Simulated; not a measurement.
# Al2Ru with a Al vacancy: unfolded bands, part 2 of 2

Wanted: the spectral function A(k,E) of Al2Ru with a Al vacancy along the parent's path.

DFT, PBEsol, plane-wave PAW, default files, scalar-relativistic.

So far. Step 2 (The host crystal): The run ends at a pressure of -0.43 GPa, with forces up to 0.049 eV/Å.

### 4. Effective bands (continued)

This run's widths, added to any smearing of the DOS itself: Gaussian 0.15 eV, Lorentzian 0.05 eV plus 0.08 an eV of depth. The intensity by binding energy, zero at the Fermi level; values in % of the maximum within 13 eV:

```csv
binding energy (eV),21.2 eV,150 eV,1486.7 eV,5950 eV,8047.8 eV
-1.0,1.06,1.29,1.09,1.20,1.26
-0.5,1.69,2.07,1.73,1.88,1.98
0.0,8.70,17.3,9.40,11.7,13.0
0.5,35.5,46.2,36.3,39.0,40.5
1.0,74.2,72.4,74.1,73.4,72.8
1.5,82.1,83.5,82.2,82.5,82.6
2.0,96.0,94.9,96.0,96.3,96.6
2.5,67.7,69.7,68.1,70.4,72.1
3.0,50.4,55.4,51.0,53.6,55.4
3.5,42.1,51.7,43.0,46.5,48.8
4.0,27.6,41.8,28.9,34.3,37.8
4.5,19.5,33.2,21.1,27.1,30.9
5.0,16.2,32.2,18.3,26.0,30.6
5.5,13.5,32.2,16.2,25.6,31.1
6.0,11.9,31.5,14.7,25.1,31.3
6.5,7.45,25.1,9.94,19.4,25.2
7.0,4.76,20.6,7.02,15.8,21.3
7.5,3.25,17.4,5.32,13.6,18.9
8.0,2.30,14.9,4.22,12.2,17.2
8.5,1.69,12.8,3.50,11.3,16.3
9.0,1.23,10.2,2.83,10.0,14.8
9.5,0.901,7.54,2.20,8.28,12.4
10.0,0.632,4.87,1.52,5.78,8.66
10.5,0.414,2.49,0.841,2.87,4.24
11.0,0.299,1.39,0.509,1.48,2.12
11.5,-,0.939,0.367,0.946,1.33
12.0,-,0.702,0.289,0.685,0.946
```

Maxima picked by a test of local sharpness, so broad peaks and shoulders can be missing; peaks within 0.45 eV of a curve's cut are left out. Valence peaks, by row:

```csv
photon energy (eV),binding energy (eV),height (% of the maximum within 13 eV),main shell,its share (%)
21.2,1.8,100,Ru 4d,99.14
21.2,0.95,75.25,Ru 4d,99.18
150,1.8,100,Ru 4d,75.74
150,0.95,73.66,Ru 4d,77.42
1487,1.8,100,Ru 4d,97.62
1487,0.95,75.12,Ru 4d,97.83
5950,1.8,100,Ru 4d,92.25
5950,0.95,74.4,Ru 4d,93.35
8048,5.9,31.61,Al 3s,51.64
8048,1.8,100,Ru 4d,88.77
8048,0.95,73.84,Ru 4d,90.51
```

The intensity has structure finer than the step of the table below, so its rows give means over 1 eV, whole bins alone (the curve runs from -12.0 to 1.38 eV). Peaks (eV: height): Ru L-beta2 -1.9: 100.0; Al K-beta -1.8: 99.9; Al K-beta, E along x -1.7: 105; Al K-beta, E along y -1.7: 105; Al K-beta, E along z -4.1: 79.3, -2.0: 92.8, -0.5: 101.

Shapes are the site's partial DOS without matrix elements, which overweights lines from ligand s bands. Intensity against emission energy less the core level's binding energy, zero at the Fermi level; means over each step; values in % of the unpolarised maximum:

```csv
emission energy less the core level's binding energy (eV),Ru L-beta2,Al K-beta,"Al K-beta, E along x","Al K-beta, E along y","Al K-beta, E along z","Al L2,3"
-11,3.11,3.78,3.76,3.78,3.79,5.51
-10,4.22,9.01,9.06,9.10,8.87,20.7
-9,6.08,20.1,20.3,20.5,19.4,40.9
-8,9.36,33.1,34.0,34.4,30.8,55.2
-7,15.1,45.6,45.5,45.7,45.5,69.2
-6,24.2,55.8,49.4,49.9,68.1,94.1
-5,36.8,63.8,56.5,56.9,78.0,71.9
-4,56.1,82.2,84.7,85.4,76.5,40.1
-3,81.3,82.2,86.3,86.0,74.3,31.0
-2,98.1,94.4,97.4,96.2,89.4,30.7
-1,81.5,80.1,76.7,75.9,87.0,29.0
0,44.9,43.1,32.6,33.7,57.9,21.3
```

Sums over each group's atoms; left-over states aren't shared out by site. Site centres, by row:

```csv
group,element,shell,occupied states,centre of occupied part (eV),centre up to the window's top (eV)
Ru,Ru,5s,3.935,-5.98,-2.123
Ru,Ru,4d,61.35,-2.487,-1.668
Al,Al,3s,11.79,-5.628,-2.38
Al,Al,3p,30.37,-3.849,-1.732
```

The spectra weight each projected shell by its atomic cross section (Dirac–Hartree–Slater) and angular factor, for linear light with the analyser at 0° from the polarisation. Broadening, on top of any smearing of the DOS itself: a Gaussian of 0.15 eV and a Lorentzian of 0.05 eV plus 0.08 times the binding energy (full widths), Fermi edge at 300 K. Curves are cut 10 eV under the photon energy, above any shell that the free atom's threshold puts out of reach, or at the lower edge of the window: 11.2 eV at 21.2 eV, 12.1 eV at 150 eV, 12.1 eV at 1486.7 eV, 12.1 eV at 5950 eV and 12.1 eV at 8047.8 eV. A star in tables and legends marks shells that hold the states left over by the projection (1.0 % of the filled ones), a stand-in for orbitals that the files don't project on. Dipole terms alone, which is rough above 3 keV; no background, satellites or final-state effects.

Share of each shell in the spectrum's area (%), by photon energy:

```csv
shell,21.2 eV,150 eV,1486.7 eV,5950 eV,8047.8 eV
Al 3s,2.1,17.9,6.3,17.3,21.4
Al 3p,0.6,26.1,1.2,0.6,0.6
Ru 5s,0.1,1.9,1.5,9.7,14.7
Ru 4d,97.0,54.0,90.9,71.9,62.7
```

Cross sections used, in Mb an electron:

```csv
shell,21.2 eV,150 eV,1486.7 eV,5950 eV,8047.8 eV
Al 3s,0.15,0.028,3.5e-4,1.0e-5,4.3e-6
Al 3p,0.070,0.018,4.0e-5,3.1e-7,1.0e-7
Ru 5s,0.017,0.0090,2.4e-4,1.7e-5,8.8e-6
Ru 4d,3.8,0.047,0.0013,1.3e-5,4.3e-6
```

States with weight above 0.08 nearest the zero at Γ of the zone, within the window kept, -8.8 to 3.8 eV (levels that the program groups as degenerate share a row):

```csv
E (eV),"weight, total"
-1.51,0.31
-1.47,0.60
-1.46,0.28
-1.21,0.49
-1.06,0.08
-1.01,0.14
-0.95,0.09
-0.90,0.42
-0.54,0.41
-0.34,0.49
```

The largest force component on a free atom is 0.006 eV/Å, so the atoms are at rest for these settings too. At the Fermi level the DOS is 8.05 states/eV a cell, and on the broadened curves Al 3p holds 53 % of the total there.

### 5. Outcome

```yaml
least_gap_of_the_main_run_on_its_meshes_and_path: under 0.05 eV or none
weight_of_the_stored_levels_near_the_edges_6_ev_each_way_at_most_held_by_levels_of_under_half_a_state: 72 %, in 33.8 levels a point
strongest_listed_peak_within_13_ev_of_the_zero_at_1486p7_ev: 1.8 eV binding, mostly Ru 4d
strongest_listed_peak_within_13_ev_of_the_zero_at_21p2_ev: 1.8 eV binding, mostly Ru 4d
ru_4d_centre_of_the_filled_part: -2.49 eV (7.7 states an atom)
```

**Reading.** In Al2Ru with a Al vacancy, 9 % of the unfolded weight of the stored levels near the edges (6 eV each way at most) lies in levels of weight 0.8 or more, which follow one band of the small cell, and 72 % in levels under 0.5 (counting the strongest levels, 40 or so a point); close or degenerate levels can share a band's weight without a visible splitting, and the cell has no clear gap on its mesh. At 21.2 eV the valence spectrum has its highest listed peaks within 10.8 eV at 0.9 eV (Ru 4d) and 1.8 eV (Ru 4d). At 1486.7 eV the valence spectrum has its highest listed peaks within 11.7 eV at 0.9 eV (Ru 4d) and 1.8 eV (Ru 4d). The shell named is the one with most of the intensity, cross sections included, not always the one with most states there. In the main run, from 1486.7 eV towards hard X-rays the Al 3s share grows by 15 points, as its cross section falls more slowly with photon energy than those of the shells it gains on. The structure comes from a computed Materials Project entry, not from a measurement. Point labels of the unfolded spectra are those of the small cell's ideal zone; band tables of other cells use their own zones, and a strained cell shifts the points a little. One cell of 23 atoms and one direction of each star were sampled; over many such cells the split levels would merge into broadened bands.

What the underlying runs cost (PBEsol, cutoff 420 eV), all on 4 threads of Intel Xeon Platinum 8488C (Sapphire Rapids), shared host:

| run | formula | atoms | k-mesh | wall time |
| --- | --- | --- | --- | --- |
| SCF | Al2Ru | 3 | 10×10×10 | 0.94 s |
| relaxation of atoms | Al15Ru8 | 23 | 6×6×4 | 1.7 min |
| SCF, states at listed k-points and DOS | Al15Ru8 | 23 | 6×6×4 | 73 s |

[Logs are printed without paths, hosts, clocks, repeated set-up lines and the standing remarks that a program may print on its own settings, such as how far it seeks lower states.]

[Hosts, paths, dates, database ids (printed as entryN), source tags and the programs' standing remarks are cut or masked in the printed files.]

[Maps of the electrostatic potential energy from the program leave out the sawtooth potential of an applied field or a dipole correction, so their vacuum need not be flat; work functions include it.]
